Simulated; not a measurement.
## Optical spectrum of MgCl2 (model structure), level by level

Aim: to see which settings the spectrum of MgCl2 (model structure) depends on, and what each costs. The structure is a model built here, which may or may not match a known phase.

Calculated with an electronic-structure code; DFT, PBE, plane-wave PAW, default files, scalar-relativistic, independent-particle optical response without local fields.

## Step 1: Starting point

The cell holds 3 atoms: 2 Cl and 1 Mg. Its edges and angles: a = 3.564 Å, b = 3.564 Å, c = 29.191 Å, α = 90.0°, β = 90.0°, γ = 62.8°. All Co replaced by Mg in a single layer of CoCl2. Vacuum lies along c. The height across the vacuum is the one that the program set for its solve, not the one typed.

## Step 2: Relaxation

The structure was built or cut out here, so it is relaxed before any spectrum is computed.

This step: DFT, PBE, plane-wave PAW, default files, scalar-relativistic, relaxation.

Input file input.yaml:

```yaml
crystal:
  lattice:
    - [3.56388128, 0.0, 0.0]
    - [1.6317205, 3.16839676, 0.0]
    - [0.0, 0.0, 18.58947171]
  atoms:
    - { symbol: Cl, position: [0.0, 0.0, 0.57249815] }
    - { symbol: Cl, position: [0.35974931, 0.35974931, 0.42750185] }
    - { symbol: Mg, position: [0.67987465, 0.67987465, 0.5] }
  periodic: [true, true, false]
kpoints:
  mp_grid: { grid: [8, 8, 1] }
scf:
  occupations: { method: fermi_dirac, width: 0.05 }
hamiltonian:
  xc: pbe
  pseudopotentials: { kind: paw }
output:
  forces: true
  stress: true
relax:
  f_tol: 0.02
  max_steps: 50
  cell: {}
```

Run with:

```bash
> dft run input.yaml --threads 4 --pin off --max-ram 8192MiB --backend cpu --events-out ev --progress --plain --runs-dir out
```

Numbers of over 12 decimals in the logs are rounded to 6 here.

Output:

```text
[...]
F+E_penalty+E_count = -4088.40674378 eV   max|allowed force component| = 7.691e-5 eV/Å   (the final SCF, on the basis selected at the relaxed cell)
  cell:  # Å, volume = 341.2144 Å³
    - [3.672030, 0.086755, 0]
    - [1.758364, 3.224824, 0]
    - [0, 0, 29.190809]
  atoms:
    - { symbol: Cl, position: [0.013223, 0.013223, 0.365448] }
    - { symbol: Cl, position: [0.346527, 0.346527, 0.271378] }
    - { symbol: Mg, position: [0.679875, 0.679875, 0.318413] }
[key lines of the parts left out:]
SCF converged after 6 iterations
Free energy (F): -4088.406744 eV
Fermi energy:    -5.247878 eV
P = ½ c Tr σ = 0.0016 N/m
```

Run time: 3.1 s. Hardware: 4 threads of AMD EPYC 9R45, shared host; peak memory 0.74 GiB; 11 s of CPU time.

With the open boundary the program solves in a cell lengthened to 29.2 Å along the normal; volumes below are of that cell.

Relaxation path:

| step | energy less that of the first step (eV) | largest force component (eV/Å) | volume (Å³) |
| --- | --- | --- | --- |
| 1 | 0.0000 | 0.4328 | 329.62 |
| 2 | -0.0454 | 0.1943 | 332.72 |
| 3 | -0.0692 | 0.0788 | 338.49 |
| 4 | -0.0790 | 0.0084 | 341.07 |
| 5 | -0.0791 | 0.0001 | 341.21 |
| 6* | -0.0792 | 0.0001 | 341.21 |

Relaxation steps marked * repeat the geometry before them on a plane-wave basis chosen anew for their cell, so energy and pressure can jump there.

Forces are held to the 4 operations that the run works with; a distortion that breaks them can't arise in this run.

| cell as run | before | after | change |
| --- | --- | --- | --- |
| a (Å) | 3.564 | 3.673 | +3.1 % |
| b (Å) | 3.564 | 3.673 | +3.1 % |
| γ (°) | 62.75 | 60.04 | -4.3 % |

The atoms that moved most (Å, along periodic axes as changes of fractional coordinates times the final cell, across vacuum about the mean position):

| atom | dx | dy | dz | length |
| --- | --- | --- | --- | --- |
| Cl2 | -0.072 | -0.044 | -0.025 | 0.088 |
| Cl1 | 0.072 | 0.044 | 0.025 | 0.088 |

The relaxed structure:

```cif
data_structure
_symmetry_space_group_name_H-M 'P 1'
_symmetry_Int_Tables_number 1
_cell_length_a 3.6731
_cell_length_b 3.6731
_cell_length_c 29.1908
_cell_angle_alpha 90.000
_cell_angle_beta 90.000
_cell_angle_gamma 60.045
_cell_volume 341.21
loop_
_atom_site_label
_atom_site_type_symbol
_atom_site_fract_x
_atom_site_fract_y
_atom_site_fract_z
_atom_site_occupancy
Cl1 Cl 0.01322 0.01322 0.36545 1
Cl2 Cl 0.34653 0.34653 0.27138 1
Mg3 Mg 0.67987 0.67987 0.31841 1
```

The relaxation ends with a largest force component of 7.7e-5 eV/Å.

## Step 3: Spectrum

The spectrum is a sum over vertical transitions between filled and empty bands at the fixed density, so many empty bands are needed.

This step: DFT, PBE, plane-wave PAW, default files, scalar-relativistic, independent-particle optical response without local fields.

Input file input.yaml:

```yaml
crystal:
  lattice:
    - [3.6720300711, 0.0867546817, 0.0]
    - [1.7583638463, 3.2248236853, 0.0]
    - [0.0, 0.0, 17.75]
  atoms:
    - { symbol: Cl, position: [0.0132225953, 0.0132225953, 0.577352183] }
    - { symbol: Cl, position: [0.3465267113, 0.3465267113, 0.422647817] }
    - { symbol: Mg, position: [0.6798746533, 0.6798746533, 0.5] }
kpoints:
  mp_grid: { grid: [8, 8, 1] }
scf:
  occupations: { method: fixed }
hamiltonian:
  xc: pbe
  pseudopotentials: { kind: paw }
output:
  optics:
    e_range: [0, 12]
    de: 0.05
    sigma: 0.15
    nscf_kmesh: { grid: [16, 16, 1] }
    bands: { spectra_wanted_up_to: 12 }
```

Output:

```text
[...]
Crystal: 3 atoms, lattice volume = 207.482 Å³
Basis set: ecut = 420 eV, 4051 PW (Γ)
Bands: 16, of which v1, the nominal top of the filled ones, is band 12 counted from 1 (11 counted from 0)
[...]
k-points: 21 of 64
[...]
SCF 1 converged in 8 iterations: F = -4088.406761 eV  dr2 = 1.61e-12
[...]
SCF converged after 8 iterations
Free energy (F): -4088.406761 eV
[...]
Fermi energy:    -5.012835 eV
[...]
(head of the table of spectra)
# eps_inf(xx yy zz) = 1.742975 1.743052 1.683601
# eps_inf_bands = all
# eps_inf_summed_bands(xx yy zz) = 1.717528 1.717608 1.659717
# eps_inf_completed(xx yy zz) = 1.742975 1.743052 1.683601
# k_sum = mesh_cells
# eps2_relative_error = 0.0005
# eps_inf_relative_error = 0.0050
# f_sum_n_eff(xx yy zz) = 12.114023 12.113368 12.164678 of n_electrons = 24.000000
# f_sum_n_eff_momentum_only(xx yy zz) = 15.576578 15.577292 15.646622
# n_bands = 35
# n_bands_set_by = photon_energy
# valid_up_to_ev = 16.176127
# evaluated_top_ev = 94.300000
# all_electron_strengths = true
# band_completion = completed
# lanczos_steps = 10
# wanted_up_to_ev = 12.000000
# change_inside_cells = 0.0016 (estimated)
```

The job ended after 8.2 s (4 threads; peak memory 1.2 GiB).

Read-outs, printed or worked out from the files:

- static polarisability along x: 1.049 Å
- onset (0.5 % absorbance, or the direct gap if higher): 5.977 eV
- strongest absorbance peak: 11.12 eV
- peak absorbance: 19.66 %
- least direct gap on the mesh: 5.977 eV
- bands summed: 35
- spectra valid up to: 16.18 eV
- program's estimate of the k-sum error in Im epsilon: 0.05 %
- electrons in the f-sum: 12.11

The absorbance of the free sheet, E ∥ x or y by photon energy; read off at these points:

| photon energy (eV) | absorbance of the free sheet, E ∥ x or y (%) |
| --- | --- |
| 5.500 | 0 |
| 5.750 | 0.0377 |
| 6.000 | 1.39 |
| 6.250 | 2.27 |
| 6.500 | 2.21 |
| 6.750 | 2.22 |
| 7.000 | 2.28 |
| 7.250 | 2.59 |
| 7.500 | 3.99 |
| 7.750 | 5.26 |
| 8.000 | 12.2 |
| 8.250 | 17.6 |
| 8.400 | 18.1 |
| 8.500 | 17.1 |
| 8.750 | 13.2 |
| 9.000 | 11.0 |
| 9.250 | 11.3 |
| 9.500 | 12.2 |
| 9.750 | 14.7 |
| 9.900 | 15.5 |
| 10.000 | 15.1 |
| 10.250 | 12.7 |
| 10.500 | 13.8 |
| 10.750 | 13.7 |
| 11.000 | 18.4 |
| 11.100 | 19.6 |
| 11.250 | 19.1 |
| 11.500 | 15.2 |
| 11.750 | 10.1 |
| 12.000 | 8.00 |

## Step 4: Functional r2SCAN

The geometry of step 3 again, with the functional and the cutoff changed.

One rung up from the GGA: a meta-GGA.

This step: DFT, r2SCAN, plane-wave PAW, default files, scalar-relativistic, independent-particle optical response without local fields.

input.yaml: that of step 3 with these lines changed.

```diff
@@ -14,3 +14,3 @@
 hamiltonian:
-  xc: pbe
+  xc: r2scan
   pseudopotentials: { kind: paw }
```

Total energies of two functionals don't compare. The cutoff isn't typed and follows the default for these files.

Output:

```text
[...]
Crystal: 3 atoms, lattice volume = 207.482 Å³
Basis set: ecut = 500 eV, 5297 PW (Γ), exchange–correlation on 108×108×540 points (64 copies of the dense FFT grid, shifted against one another)
Bands: 16, of which v1, the nominal top of the filled ones, is band 12 counted from 1 (11 counted from 0)
[...]
k-points: 21 of 64
[...]
SCF 1 converged in 9 iterations: F = -4099.899567 eV  dr2 = 5.35e-12
[...]
SCF converged after 9 iterations
Free energy (F): -4099.899567 eV
[...]
Fermi energy:    -5.412106 eV
[...]
(head of the table of spectra)
# eps_inf(xx yy zz) = 1.659146 1.659222 1.607834
# eps_inf_bands = all
# eps_inf_summed_bands(xx yy zz) = 1.630327 1.630406 1.580240
# eps_inf_completed(xx yy zz) = 1.659146 1.659222 1.607834
# k_sum = mesh_cells
# eps2_relative_error = 0.0005
# eps_inf_relative_error = 0.0062
# f_sum_n_eff(xx yy zz) = 12.464658 12.464108 12.535692 of n_electrons = 24.000000
# f_sum_n_eff_momentum_only(xx yy zz) = 14.445348 14.444316 14.524055
# n_bands = 33
# n_bands_set_by = photon_energy
# valid_up_to_ev = 16.659821
# evaluated_top_ev = 96.550000
# all_electron_strengths = true
# band_completion = completed
# lanczos_steps = 9
# wanted_up_to_ev = 12.000000
# change_inside_cells = 0.0009 (estimated)
```

The job ended after 16 s (4 threads; peak memory 1.6 GiB).

This step gave:

| Item | Value |
| --- | --- |
| static polarisability along x | 0.9310 Å |
| onset (0.5 % absorbance, or the direct gap if higher) | 6.911 eV |
| strongest absorbance peak | 9.201 eV |
| peak absorbance | 19.96 % |
| least direct gap on the mesh | 6.911 eV |
| bands summed | 33 |
| spectra valid up to | 16.66 eV |
| electrons in the f-sum | 12.46 |

The absorbance of the free sheet has structure finer than the step of the table below, so its rows give means over 0.5 eV, whole bins alone (the curve runs from 0 to 12 eV). Peaks (eV: height): base run 8.40: 18.1, 9.90: 15.5, 11.10: 19.6; functional r2SCAN 9.20: 20.0, 10.80: 16.3.

The runs together. The absorbance of the free sheet by photon energy; means over each step:

| photon energy (eV) | base run (%) | functional r2SCAN (%) |
| --- | --- | --- |
| 5.0 | 0 | 0 |
| 5.5 | 0.00321 | 0 |
| 6.0 | 1.28 | 0 |
| 6.5 | 2.22 | 0.0151 |
| 7.0 | 2.32 | 1.55 |
| 7.5 | 3.93 | 2.23 |
| 8.0 | 11.9 | 2.53 |
| 8.5 | 16.4 | 5.23 |
| 9.0 | 11.5 | 16.1 |
| 9.5 | 12.5 | 15.4 |
| 10.0 | 14.5 | 11.9 |
| 10.5 | 13.4 | 14.5 |
| 11.0 | 17.5 | 14.1 |
| 11.5 | 15.1 | 14.7 |

The static polarisability goes from 1.05 to 0.931 Å, the least direct gap goes from 5.98 to 6.91 eV and the onset goes from 5.98 to 6.91 eV, at 1.9 times the base run's time.

## Step 5: Spin-orbit coupling

Spin-orbit coupling splits p, d and f bands, most on heavy atoms, and doubles the states to solve for.

This step: DFT, PBE, plane-wave PAW, default files, with spin-orbit coupling, independent-particle optical response without local fields.

input.yaml: that of step 4 with these lines changed.

```diff
@@ -14,4 +14,7 @@
 hamiltonian:
-  xc: r2scan
-  pseudopotentials: { kind: paw }
+  xc: pbe
+  pseudopotentials: { kind: paw_fr }
+magnetization:
+  noncollinear: true
+  spin_orbit: true
 output:
```

Output:

```text
[...]
Crystal: 3 atoms, lattice volume = 207.482 Å³
Basis set: ecut = 420 eV, 4051 PW (Γ)
Bands: 32, of which v1, the nominal top of the filled ones, is band 24 counted from 1 (23 counted from 0)
[...]
k-points: 21 of 64
[...]
SCF 1 converged in 10 iterations: F = -4088.466130 eV  dr2 = 1.64e-12
[...]
SCF converged after 10 iterations
Magnetization: |M| = 0.0000 μB,  M = (+0.0000, +0.0000, +0.0000) μB
[...]
Free energy (F): -4088.466130 eV
[...]
Fermi energy:    -4.970009 eV
[...]
(head of the table of spectra)
# eps_inf(xx yy zz) = 1.742939 1.743004 1.683803
# eps_inf_bands = all
# eps_inf_summed_bands(xx yy zz) = 1.715616 1.715697 1.657497
# eps_inf_completed(xx yy zz) = 1.742939 1.743004 1.683803
# k_sum = mesh_cells
# eps2_relative_error = 0.0005
# eps_inf_relative_error = 0.0051
# f_sum_n_eff(xx yy zz) = 11.997024 11.996454 12.032678 of n_electrons = 24.000000
# f_sum_n_eff_momentum_only(xx yy zz) = 15.407190 15.406982 15.458910
# n_bands = 68
# n_bands_set_by = photon_energy
# valid_up_to_ev = 16.037009
# evaluated_top_ev = 94.250000
# all_electron_strengths = true
# band_completion = completed
# lanczos_steps = 10
# wanted_up_to_ev = 12.000000
# change_inside_cells = 0.0018 (estimated)
```

It took 55 s on 4 threads; peak memory 2.6 GiB.

This step gave:

| Item | Value |
| --- | --- |
| static polarisability along x | 1.049 Å |
| onset (0.5 % absorbance, or the direct gap if higher) | 5.934 eV |
| strongest absorbance peak | 11.12 eV |
| peak absorbance | 19.57 % |
| least direct gap on the mesh | 5.934 eV |
| bands summed | 68 |
| spectra valid up to | 16.04 eV |
| electrons in the f-sum | 12.00 |

The runs together. The absorbance of the free sheet by photon energy; read off at these points:

| photon energy (eV) | base run (%) | spin-orbit coupling (%) |
| --- | --- | --- |
| 5.500 | 0 | 2.5e-5 |
| 5.750 | 0.0377 | 0.0583 |
| 6.000 | 1.39 | 1.42 |
| 6.250 | 2.27 | 2.23 |
| 6.500 | 2.21 | 2.21 |
| 6.750 | 2.22 | 2.22 |
| 7.000 | 2.28 | 2.28 |
| 7.250 | 2.59 | 2.61 |
| 7.500 | 3.99 | 4.01 |
| 7.750 | 5.26 | 5.34 |
| 8.000 | 12.2 | 12.3 |
| 8.250 | 17.6 | 17.6 |
| 8.400 | 18.1 | 18.0 |
| 8.500 | 17.1 | 17.1 |
| 8.750 | 13.2 | 13.2 |
| 9.000 | 11.0 | 11.0 |
| 9.250 | 11.3 | 11.3 |
| 9.500 | 12.2 | 12.3 |
| 9.750 | 14.7 | 14.7 |
| 9.900 | 15.5 | 15.5 |
| 10.000 | 15.1 | 15.1 |
| 10.250 | 12.7 | 12.7 |
| 10.500 | 13.8 | 13.8 |
| 10.750 | 13.7 | 13.7 |
| 11.000 | 18.4 | 18.4 |
| 11.100 | 19.6 | 19.5 |
| 11.250 | 19.1 | 19.0 |
| 11.500 | 15.2 | 15.2 |
| 11.750 | 10.1 | 10.2 |
| 12.000 | 8.00 | 8.02 |

The static polarisability stays at 1.05 Å, the least direct gap goes from 5.98 to 5.93 eV and the onset goes from 5.98 to 5.93 eV, at 6.7 times the base run's time.

## Step 6: One more variant

In this try the input is made faulty on purpose, to show what that does.

This step: DFT, PBE, plane-wave PAW, default files, scalar-relativistic, independent-particle optical response without local fields.

input.yaml: that of step 5 with these lines changed.

```diff
@@ -13,8 +13,6 @@
   occupations: { method: fixed }
+  max_iter: 60
 hamiltonian:
   xc: pbe
-  pseudopotentials: { kind: paw_fr }
-magnetization:
-  noncollinear: true
-  spin_orbit: true
+  pseudopotentials: { kind: paw }
 output:
@@ -26 +24,2 @@
     bands: { spectra_wanted_up_to: 12 }
+    scheme: cold
```

Output:

```text
Error: YAML parse error: error: line 25 column 13: output.optics.scheme: cold is refused: its kernel is skewed, so a line and its antiresonant partner do not cancel as a pair of levels closes, which can overweight such pairs tenfold and more. Type one of fermi_dirac, gaussian, methfessel_paxton (the default is gaussian). cold is still served as scf.occupations.method
  --> <input>:25:13
   |
23 |     nscf_kmesh: { grid: [16, 16, 1] }
24 |     bands: { spectra_wanted_up_to: 12 }
25 |     scheme: cold
```

Run time: 0.01 s. Hardware: 4 threads; peak memory 0.037 GiB.

The run ended with an error.

The fault put into the input: cold smearing asked as the line shape (output.optics.scheme = "cold").

The cure is to go back to the base run's input.

## Step 7: Open boundary along the normal

Images of the sheet along the normal can still act on each other, so their distance or their coupling is changed.

input.yaml: that of step 6 with these lines changed.

```diff
@@ -9,2 +9,3 @@
     - { symbol: Mg, position: [0.6798746533, 0.6798746533, 0.5] }
+  periodic: [true, true, false]
 kpoints:
@@ -13,3 +14,2 @@
   occupations: { method: fixed }
-  max_iter: 60
 hamiltonian:
@@ -24,2 +24 @@
     bands: { spectra_wanted_up_to: 12 }
-    scheme: cold
```

Output:

```text
[...]
Crystal: 3 atoms, lattice volume = 342.397 Å³
Basis set: ecut = 420 eV, 6685 PW (Γ)
Bands: 16, of which v1, the nominal top of the filled ones, is band 12 counted from 1 (11 counted from 0)
[...]
k-points: 21 of 64
[...]
SCF 1 converged in 9 iterations: F = -4088.406771 eV  dr2 = 2.16e-12
[...]
SCF converged after 9 iterations
Free energy (F): -4088.406771 eV
[...]
Fermi energy:    -8.291074 eV
[...]
(head of the table of spectra)
# eps_inf(xx yy zz) = 1.450156 1.450201 1.414294
# eps_inf_bands = all
# eps_inf_summed_bands(xx yy zz) = 1.433107 1.433152 1.398026
# eps_inf_completed(xx yy zz) = 1.450156 1.450201 1.414294
# k_sum = mesh_cells
# eps2_relative_error = 0.0005
# eps_inf_relative_error = 0.0056
# f_sum_n_eff(xx yy zz) = 11.952039 11.951042 12.000904 of n_electrons = 24.000000
# f_sum_n_eff_momentum_only(xx yy zz) = 15.344223 15.343771 15.417136
# n_bands = 39
# n_bands_set_by = photon_energy
# valid_up_to_ev = 15.791015
# evaluated_top_ev = 94.250000
# all_electron_strengths = true
# band_completion = completed
# lanczos_steps = 9
# wanted_up_to_ev = 12.000000
# change_inside_cells = 0.0015 (estimated)
```

Wall time 13 s (4 threads); peak memory 1.6 GiB.

Numbers from this step:

* onset (0.5 % absorbance, or the direct gap if higher): 5.977 eV
* strongest absorbance peak: 11.15 eV
* peak absorbance: 18.98 %
* least direct gap on the mesh: 5.977 eV
* bands summed: 39
* spectra valid up to: 15.79 eV
* electrons in the f-sum: 11.95

(Continued in part 2 of 2.)

[Logs are printed without paths, hosts, clocks, repeated set-up lines and the standing remarks that a program may print on its own settings, such as how far it seeks lower states.]

[Hosts, paths, dates, database ids (printed as entryN), source tags and the programs' standing remarks are cut or masked in the printed files.]
